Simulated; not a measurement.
# EuFe2Si2: which magnetic order is lowest

Wanted: the moments of EuFe2Si2 and the energy of each order that was tried.

Program: an electronic-structure code. Level of theory: LDA with U = 6 eV on Eu f; plane-wave spin-polarised DFT, collinear, default PAW files, self-consistent single point. Results are calculated unless marked as measured.

**1. Starting point**

Symmetry: I4/mmm, No. 139, tetragonal system. Conventional cell: a = 3.926 Å, b = 3.926 Å, c = 10.263 Å, α = 90.00°, β = 90.00°, γ = 90.00°. Nearest to Eu lie 10 Si at 3.11 to 3.74 Å and 8 Fe at 3.23 Å. Nearest to Fe lie 4 Si at 2.29 Å and 4 Fe at 2.78 Å and 4 Eu at 3.23 Å. Si has 4 Fe at 2.29 Å and 5 Si at 2.79 to 3.63 Å and 5 Eu at 3.11 to 3.74 Å nearest. Farther neighbours are not listed.

**2. Start 1: ferro +++**

A self-consistent run from these starting moments shows which magnetic state they lead to.

All moments start parallel, the simplest order.

Input file input.yaml:

```yaml
crystal:
  lattice:
    - [-1.96283885, 1.96283885, 5.13153504]
    - [1.96283885, -1.96283885, 5.13153504]
    - [1.96283885, 1.96283885, -5.13153504]
  atoms:
    - { symbol: Eu, position: [0.0, 0.0, 0.0], spin: 7.0 }
    - { symbol: Fe, position: [0.75, 0.25, 0.5], spin: 2.8 }
    - { symbol: Fe, position: [0.25, 0.75, 0.5], spin: 2.8 }
    - { symbol: Si, position: [0.36414815, 0.36414815, 0.0] }
    - { symbol: Si, position: [0.63585185, 0.63585185, 0.0] }
magnetization:
  spin_polarized: true
kpoints:
  mp_grid: { grid: [14, 14, 14] }
hamiltonian:
  xc: lda
  hubbard:
    sites: [{ species: Eu, l: f, u_eff: 6.0 }]
    projectors: ortho-atomic
scf:
  occupations: { method: fermi_dirac, width: 0.1 }
  lower_state_search: "off"
checkpoint:
  write: ground.run
  compress: false
  write_wavefunctions: false
  write_every: 100000
```

Run with:

```sh
$ dft run input.yaml --threads 4 --pin off --max-ram 8192MiB --backend cpu --events-out ev --progress --plain --runs-dir out
```

Numbers of over 12 decimals in the logs are rounded to 6 here.

The program printed:

```text
basis.fft_grid_basis auto: the FFT boxes are laid along the combinations [[1, 0, 1], [0, 1, 1], [0, 0, 1]] of the cell's own vectors, 3.926, 3.926 and 5.834 Å long. The dense box has 27×27×40 points. Along the cell's own vectors, as sized, it would have 40×40×40, 2.19 times as many. Of the 16 symmetry operations that the crystal satisfies within crystal.symmetry.tolerance (time reversal apart; of a slab, those that k [...]
Engine: dft, aarch64-unknown-linux-gnu
Pseudopotentials: kind: paw
Pseudopotential: Eu, paw, valence charge 17, recommended cutoff 420 eV (normal), Eu.paw
Pseudopotential: Fe, paw, valence charge 16, recommended cutoff 420 eV (normal), Fe.paw
Pseudopotential: Si, paw, valence charge 4, recommended cutoff 420 eV (normal), Si.paw
Functional definition: SPW92
  exchange = slater_x
  correlation = pw_c
Crystal: 5 atoms, lattice volume = 79.082 Å³
Basis set: ecut = 420 eV, 1573 PW (Γ), FFT grids on a1+a3, a2+a3, a3
Bands: 42, of which v1, the nominal top of the filled ones, is band 29 counted from 1 (28 counted from 0)
Symmetry: 16 space group operations
Space group: I4/mmm (ITA 139), of the structure as read, at distance tolerance 4.3e-5 Å
Magnetic group: BNS 139.531 (UNI 1191), of the structure as read, at distance tolerance 4.3e-5 Å
k-points: 244 of 2744
Non-local potential: Eu, projectors of the file, l = 0: 3, l = 1: 2, l = 2: 2, l = 3: 3
Non-local potential: Fe, projectors of the file, l = 0: 3, l = 1: 2, l = 2: 3, l = 3: 1
Non-local potential: Si, projectors of the file, l = 0: 2, l = 1: 2, l = 2: 2
PAW form: soft (Blöchl's): semilocal exchange-correlation on the pseudo side does not see the compensation charge
PAW frozen core: Eu, regenerated for the run's functional, and the local potential with it (the file was generated under x = pbe(κ = 0.804, μ = 0.219515), c = pbe(β = 0.066725))
PAW frozen core: Fe, regenerated for the run's functional, and the local potential with it (the file was generated under x = pbe(κ = 0.804, μ = 0.219515), c = pbe(β = 0.066725))
PAW frozen core: Si, regenerated for the run's functional, and the local potential with it (the file was generated under x = pbe(κ = 0.804, μ = 0.219515), c = pbe(β = 0.066725))
PAW one-centre angular grid: Eu, 590 points (default); XC on 64 Gauss nodes
PAW one-centre angular grid: Fe, 590 points (default); XC on 64 Gauss nodes
PAW one-centre angular grid: Si, 110 points (default); XC on 64 Gauss nodes
Initial density: superposition of atomic densities (chi_scale 0.1, normalization cell)
Starting moments: Σ|m| = 12.6 μB on 3 of 5 sites
Initial wavefunctions: pseudopotential atomic-orbital guess
Functional: x = slater, c = lda
SCF iter   1: F=—  HF=-18623.277779 eV  |F-HF|=—  |Δ(HF+E_count)|=         —  Δρ=2.32e-1 (↑2.32e-1 ↓1.89e-1)  dr2=5.49e0  dr2_m=3.16e1  M=10.268 μB ∫|m|=10.639 μB  β_m=0.30  ethr=3.10e-3  ⟨swp⟩=6.2  Hψ=82005  notcnv=0  defer=43
preconditioner: auto → Kerker (q_TF=auto, 2.583 Å⁻¹)  [metal: Δε(μ)=0.004 eV  Ē_g=9.785 eV  σ=0.100 eV  W_gap=0.01  n_scr=32 (ndim 8)  ℏωp=26.1 eV  f_vac=0.000  D(μ)=5.51/eV (n_scr^D=60)]
spin=Collinear: Kerker preconditioning applied to the charge; magnetization (m = ρ↑ − ρ↓) channel mixes plain (no charge-response kernel on spin).
SCF iter   2: F=—  HF=-18624.097045 eV  |F-HF|=—  |Δ(HF+E_count)|=   8.19e-1  Δρ=1.63e-1 (↑1.63e-1 ↓1.30e-1)  dr2=2.00e0  dr2_m=1.53e1  M=9.994 μB ∫|m|=10.398 μB  β_m=0.30  ethr=3.10e-3  ⟨swp⟩=2.8  Hψ=36929  notcnv=0  defer=1737
SCF iter   3: F=—  HF=-18624.531318 eV  |F-HF|=—  |Δ(HF+E_count)|=   4.34e-1  Δρ=1.06e-1 (↑9.71e-2 ↓1.06e-1)  dr2=1.99e0  dr2_m=7.34e0  M=9.406 μB ∫|m|=9.855 μB  β_m=0.30  ethr=3.10e-3  ⟨swp⟩=3.5  Hψ=40146  notcnv=0  defer=1846
SCF iter   4: F=—  HF=-18624.707635 eV  |F-HF|=—  |Δ(HF+E_count)|=   1.76e-1  Δρ=7.61e-2 (↑7.61e-2 ↓7.41e-2)  dr2=3.06e-1  dr2_m=4.05e0  M=9.306 μB ∫|m|=9.749 μB  β_m=0.30  ethr=3.10e-3  ⟨swp⟩=2.5  Hψ=26529  notcnv=0  defer=1819
SCF iter   5: F=—  HF=-18624.864308 eV  |F-HF|=—  |Δ(HF+E_count)|=   1.57e-1  Δρ=5.71e-2 (↑5.40e-2 ↓5.71e-2)  dr2=1.48e-2  dr2_m=2.23e0  M=9.223 μB ∫|m|=9.656 μB  β_m=0.30  ethr=5.37e-4  ⟨swp⟩=3.0  Hψ=34231  notcnv=0  defer=1781
SCF iter   6: F=—  HF=-18624.997476 eV  |F-HF|=—  |Δ(HF+E_count)|=   1.33e-1  Δρ=4.36e-2 (↑4.16e-2 ↓4.36e-2)  dr2=1.38e-2  dr2_m=1.31e0  M=9.052 μB ∫|m|=9.473 μB  β_m=0.30  ethr=2.59e-5  ⟨swp⟩=2.5  Hψ=37165  notcnv=0  defer=1747
SCF iter   7: F=—  HF=-18625.078423 eV  |F-HF|=—  |Δ(HF+E_count)|=   8.09e-2  Δρ=3.29e-2 (↑3.10e-2 ↓3.29e-2)  dr2=8.65e-3  dr2_m=7.38e-1  M=8.940 μB ∫|m|=9.340 μB  β_m=0.30  ethr=2.42e-5  ⟨swp⟩=2.5  Hψ=33050  notcnv=0  defer=1745
SCF iter   8: F=—  HF=-18625.129864 eV  |F-HF|=—  |Δ(HF+E_count)|=   5.14e-2  Δρ=2.75e-2 (↑2.75e-2 ↓2.68e-2)  dr2=1.43e-2  dr2_m=5.31e-1  M=8.836 μB ∫|m|=9.221 μB  β_m=0.30  ethr=1.52e-5  ⟨swp⟩=2.3  Hψ=33328  notcnv=0  defer=1745
SCF iter   9: F=—  HF=-18625.160977 eV  |F-HF|=—  |Δ(HF+E_count)|=   3.11e-2  Δρ=2.13e-2 (↑2.13e-2 ↓2.08e-2)  dr2=1.27e-3  dr2_m=3.20e-1  M=8.760 μB ∫|m|=9.123 μB  β_m=0.30  ethr=1.52e-5  ⟨swp⟩=2.2  Hψ=31615  notcnv=0  defer=1745
SCF iter  10: F=—  HF=-18625.183094 eV  |F-HF|=—  |Δ(HF+E_count)|=   2.21e-2  Δρ=1.74e-2 (↑1.73e-2 ↓1.74e-2)  dr2=1.80e-3  dr2_m=2.18e-1  M=8.685 μB ∫|m|=9.029 μB  β_m=0.30  ethr=2.23e-6  ⟨swp⟩=2.2  Hψ=32567  notcnv=0  defer=1745
[...]
spin-set hold released at iteration 10 (site moments contracting): the magnetisation degrees of freedom join the quasi-Newton model from the next iteration; the mixer history was flushed
[...]
SCF iter  13: F=—  HF=-18625.291579 eV  |F-HF|=—  |Δ(HF+E_count)|=   5.55e-2  Δρ=1.38e-2 (↑1.38e-2 ↓1.26e-2)  dr2=5.32e-1  dr2_m=5.13e-4  M=8.253 μB ∫|m|=8.437 μB  β_m=0.44  ethr=2.22e-6  ⟨swp⟩=3.9  Hψ=54130  notcnv=0  defer=1730  recentre
SCF iter  14: F=—  HF=-18625.249023 eV  |F-HF|=—  |Δ(HF+E_count)|=   4.26e-2  Δρ=2.82e-3 (↑2.82e-3 ↓2.17e-3)  dr2=1.46e-3  dr2_m=4.29e-3  M=8.120 μB ∫|m|=8.301 μB  β_m=0.48  ethr=2.22e-6  ⟨swp⟩=3.4  Hψ=50456  notcnv=0  defer=1744
SCF iter  15: F=—  HF=-18625.251172 eV  |F-HF|=—  |Δ(HF+E_count)|=   2.15e-3  Δρ=1.43e-3 (↑1.43e-3 ↓6.25e-4)  dr2=7.15e-4  dr2_m=6.98e-4  M=7.999 μB ∫|m|=8.145 μB  β_m=0.40  ethr=2.22e-6  ⟨swp⟩=2.1  Hψ=33766  notcnv=0  defer=1744
SCF iter  16: F=—  HF=-18625.251236 eV  |F-HF|=—  |Δ(HF+E_count)|=   6.33e-5  Δρ=5.29e-4 (↑5.29e-4 ↓4.03e-4)  dr2=6.55e-5  dr2_m=1.45e-4  M=7.963 μB ∫|m|=8.103 μB  β_m=0.70  ethr=1.25e-6  ⟨swp⟩=2.1  Hψ=26861  notcnv=0  defer=1744
SCF iter  17: F=—  HF=-18625.251492 eV  |F-HF|=—  |Δ(HF+E_count)|=   2.56e-4  Δρ=1.75e-4 (↑1.75e-4 ↓1.58e-4)  dr2=3.46e-5  dr2_m=1.72e-5  M=7.862 μB ∫|m|=7.984 μB  β_m=0.78  ethr=1.15e-7  ⟨swp⟩=3.1  Hψ=42571  notcnv=0  defer=1744
SCF iter  18: F=—  HF=-18625.251494 eV  |F-HF|=—  |Δ(HF+E_count)|=   2.07e-6  Δρ=1.09e-4 (↑1.09e-4 ↓3.74e-5)  dr2=4.76e-6  dr2_m=3.61e-6  M=7.865 μB ∫|m|=7.988 μB  β_m=0.89  ethr=6.07e-8  ⟨swp⟩=2.2  Hψ=26781  notcnv=0  defer=1744
SCF iter  19: F=—  HF=-18625.251498 eV  |F-HF|=—  |Δ(HF+E_count)|=   3.90e-6  Δρ=2.54e-5 (↑1.56e-5 ↓2.54e-5)  dr2=2.63e-7  dr2_m=2.63e-7  M=7.875 μB ∫|m|=8.000 μB  β_m=0.94  ethr=8.34e-9  ⟨swp⟩=2.2  Hψ=30522  notcnv=0  defer=1744
iter 20 met the thresholds in force, and the SCF goes on: an eigenvalue changes by 0.59 meV, over its tolerance of 0.50 meV (output.eigenvalues, Limitations)
SCF iter  20: F=-18625.251498 eV  HF=-18625.251498 eV  |F-HF|=1.11e-8  |Δ(HF+E_count)|=   1.69e-7  Δρ=1.05e-5 (↑8.91e-6 ↓1.05e-5)  dr2=2.57e-8  dr2_m=6.08e-8  M=7.876 μB ∫|m|=8.002 μB  β_m=0.94  ethr=1.75e-10  ⟨swp⟩=10.7  Hψ=94818  notcnv=0
SCF iter  21: F=-18625.251498 eV  HF=-18625.251498 eV  |F-HF|=6.00e-10  |Δ(HF+E_count)|=   6.06e-8  Δρ=4.99e-6 (↑4.99e-6 ↓4.37e-6)  dr2=3.97e-9  dr2_m=1.39e-8  M=7.877 μB ∫|m|=8.003 μB  ethr=4.50e-11  ⟨swp⟩=1.6  Hψ=60127  notcnv=0
SCF 1 converged in 21 iterations: F = -18625.251498 eV  dr2 = 3.97e-9
  greatest PAW one-centre occupation: 1.001 electrons in one spin orbital (limit 2), on the Fe atom at site 2 (counted from 0), in its partial waves of l = 1
SCF converged after 21 iterations
an eigenvalue changed by more than its tolerance at an iteration that met the thresholds in force, so the SCF went on 1 time: the last check found none over its tolerance
Magnetization: 7.8772 μB (32.4386 up, 24.5614 down)
Absolute magnetization: 8.0029 μB (∫|ρ↑−ρ↓|, with the PAW one-centre terms)
Spin contamination: 0.0517 ħ² per cell (⟨S²⟩ above its minimum at these occupations)
Per-site moments (μB) at R_I (Å): [(6.826347, 1.281370), (0.422273, 0.942919), (0.422273, 0.942919), (-0.021868, 0.942919), (-0.021868, 0.942919)]
Free energy (F): -18625.251498 eV
Harris-Foulkes:  -18625.251498 eV  (|F-HF|=6.00e-10)
Internal energy: -18625.086202 eV  (E = F + TS)
E sigma→0 (E₀):  -18625.168850 eV
Entropy (-TS):   -0.165296 eV (-33.059 meV/atom)
Fermi energy:    13.158154 eV
--- Per-component energies (eV) ---
  E_band       = -479.013105
  E_kinetic    = 1152.281344
  E_local      = -7703.361770  (includes V_loc(G=0)·N_el)
  E_nonlocal   = 973.078084
  E_hartree    = 3277.228544
  E_xc         = -525.609895
  E_vxc        = -607.729967  (∫ρ·V_xc dr)
  E_hubbard    = 0.402523  (on-site DFT+U / exact-exchange correction)
  E_vhub       = -19.871272  (the Hubbard potential's part of the band-sum identity)
  E_paw        = -9770.626833  (= ΣΔE_a)
  E_vpaw       = -827.864292  (= ΣTr[D̂ρ^β])
  E_aug_tail   = 0.001674  (compensation charges beyond the density's cutoff)
  E_ewald      = -6030.586496
  E_core_change = 2.106621  (= ΣΔE_core)
  E_smearing   = -0.165296  (= −TS)
  E_closure    = -0.000000  (closes the sum)
  Σ components = -18625.251498   (vs F -18625.251498, Δ=0.00e0)
Occupation matrices written to <dir>
```

The job ended after 49 s (4 threads of Arm Neoverse V2, shared host; peak memory 1.5 GiB; 3.1 min of CPU time).

Site moment by atom:

```tsv
atom	site moment (μB)
Eu1	6.83
Fe2	0.42
Fe3	0.42
Si4	-0.02
Si5	-0.02
```

The run ends ferromagnetic, with moments up to 6.83 μB.

**3. Start 2: ferri ++−**

Now an order with opposed moments, at the same cutoff and smearing.

input.yaml, as its differences from that of step 2:

```diff
@@ -8,3 +8,3 @@
     - { symbol: Fe, position: [0.75, 0.25, 0.5], spin: 2.8 }
-    - { symbol: Fe, position: [0.25, 0.75, 0.5], spin: 2.8 }
+    - { symbol: Fe, position: [0.25, 0.75, 0.5], spin: -2.8 }
     - { symbol: Si, position: [0.36414815, 0.36414815, 0.0] }
```

The program printed:

```text
[...]
Crystal: 5 atoms, lattice volume = 79.082 Å³
Basis set: ecut = 420 eV, 1573 PW (Γ), FFT grids on a1+a3, a2+a3, a3
Bands: 42, of which v1, the nominal top of the filled ones, is band 29 counted from 1 (28 counted from 0)
Symmetry: 8 space group operations
[...]
k-points: 244 of 2744 (time reversal used)
[...]
Starting moments: Σ|m| = 12.6 μB on 3 of 5 sites
[...]
SCF iter   1: F=—  HF=-18623.705024 eV  |F-HF|=—  |Δ(HF+E_count)|=         —  Δρ=2.35e-1 (↑2.35e-1 ↓1.86e-1)  dr2=6.32e0  dr2_m=3.16e1  M=7.254 μB ∫|m|=10.618 μB  β_m=0.30  ethr=3.10e-3  ⟨swp⟩=6.1  Hψ=83387  notcnv=0  defer=91
[...]
SCF iter  33: F=-18625.268729 eV  HF=-18625.268729 eV  |F-HF|=2.75e-9  |Δ(HF+E_count)|=   6.53e-9  Δρ=1.60e-6 (↑1.60e-6 ↓9.89e-7)  dr2=3.77e-9  dr2_m=6.34e-10  M=5.896 μB ∫|m|=8.461 μB  ethr=1.12e-10  ⟨swp⟩=1.7  Hψ=48468  notcnv=0
SCF 1 converged in 33 iterations: F = -18625.268729 eV  dr2 = 3.77e-9
[...]
SCF converged after 33 iterations
[...]
Magnetization: 5.8960 μB (31.4480 up, 25.5520 down)
Absolute magnetization: 8.4614 μB (∫|ρ↑−ρ↓|, with the PAW one-centre terms)
[...]
Per-site moments (μB) at R_I (Å): [(6.838144, 1.281370), (-0.615181, 0.942919), (-0.615127, 0.942919), (0.021877, 0.942919), (0.021877, 0.942919)]
Free energy (F): -18625.268729 eV
[...]
Internal energy: -18625.103784 eV  (E = F + TS)
E sigma→0 (E₀):  -18625.186257 eV
Entropy (-TS):   -0.164945 eV (-32.989 meV/atom)
Fermi energy:    13.181924 eV
[...]
Occupation matrices written to <dir>
```

Run time: 2.2 min. Hardware: 4 threads; peak memory 1.5 GiB.

Site moment by atom:

```tsv
atom	site moment (μB)
Eu1	6.84
Fe2	-0.62
Fe3	-0.62
Si4	0.02
Si5	0.02
```

The run ends ferrimagnetic, with moments up to 6.84 μB; some typed moments turned over, 3.45 meV an atom below the first run in free energy.

**4. Order 3, typed as antiferro q=(0,1/2,0) +−−++−**

Wavevectors q are in fractions of the reciprocal vectors of the first cell as typed.

This order needs a doubled cell of 10 atoms.

input.yaml, the sections that differ from step 3:

```yaml
crystal:
  lattice:
    - [-1.96283885, 1.96283885, 5.13153504]
    - [3.9256777, -3.9256777, 10.26307008]
    - [1.96283885, 1.96283885, -5.13153504]
  atoms:
    - { symbol: Eu, position: [0.0, 0.0, 0.0], spin: 7.0 }
    - { symbol: Eu, position: [0.0, 0.5, 0.0], spin: -7.0 }
    - { symbol: Fe, position: [0.75, 0.125, 0.5], spin: -2.8 }
    - { symbol: Fe, position: [0.75, 0.625, 0.5], spin: 2.8 }
    - { symbol: Fe, position: [0.25, 0.375, 0.5], spin: 2.8 }
    - { symbol: Fe, position: [0.25, 0.875, 0.5], spin: -2.8 }
    - { symbol: Si, position: [0.36414815, 0.182074075, 0.0] }
    - { symbol: Si, position: [0.36414815, 0.682074075, 0.0] }
    - { symbol: Si, position: [0.63585185, 0.317925925, 0.0] }
    - { symbol: Si, position: [0.63585185, 0.817925925, 0.0] }
kpoints:
  mp_grid: { grid: [14, 7, 14] }
# magnetization, hamiltonian, scf, checkpoint: as in step 3
```

The program printed:

```text
[...]
Crystal: 10 atoms, lattice volume = 158.164 Å³
Basis set: ecut = 420 eV, 3117 PW (Γ), FFT grids on a1+a3, a2+2a3, a3
Bands: 84, of which v1, the nominal top of the filled ones, is band 57 counted from 1 (56 counted from 0)
Symmetry: 4 space group operations
[...]
k-points: 372 of 1372
[...]
Starting moments: Σ|m| = 25.2 μB on 6 of 10 sites
[...]
Free energy (F): -37250.487161 eV
[...]
Internal energy: -37250.122810 eV  (E = F + TS)
E sigma→0 (E₀):  -37250.304985 eV
Entropy (-TS):   -0.364352 eV (-36.435 meV/atom)
Fermi energy:    13.138616 eV
[...]
Occupation matrices written to <dir>
[key lines of the parts left out:]
SCF converged after 26 iterations
Magnetization: 0.0000 μB (57.0000 up, 57.0000 down)
```

The job ended after 4.1 min (4 threads; peak memory 6.4 GiB; 16 min of CPU time).

(Continued in part 2 of 2.)

[Logs and program files are shortened in this print: banners, set-up blocks, solver, clock and traceback lines can be left out without a mark of their own.]

[Logs are printed without paths, hosts, clocks, repeated set-up lines and the standing remarks that a program may print on its own settings, such as how far it seeks lower states.]

[Hosts, paths, dates, database ids (printed as entryN), source tags and the programs' standing remarks are cut or masked in the printed files.]

[Where a cell is said to come from a database of computed structures, the database is the Materials Project.]
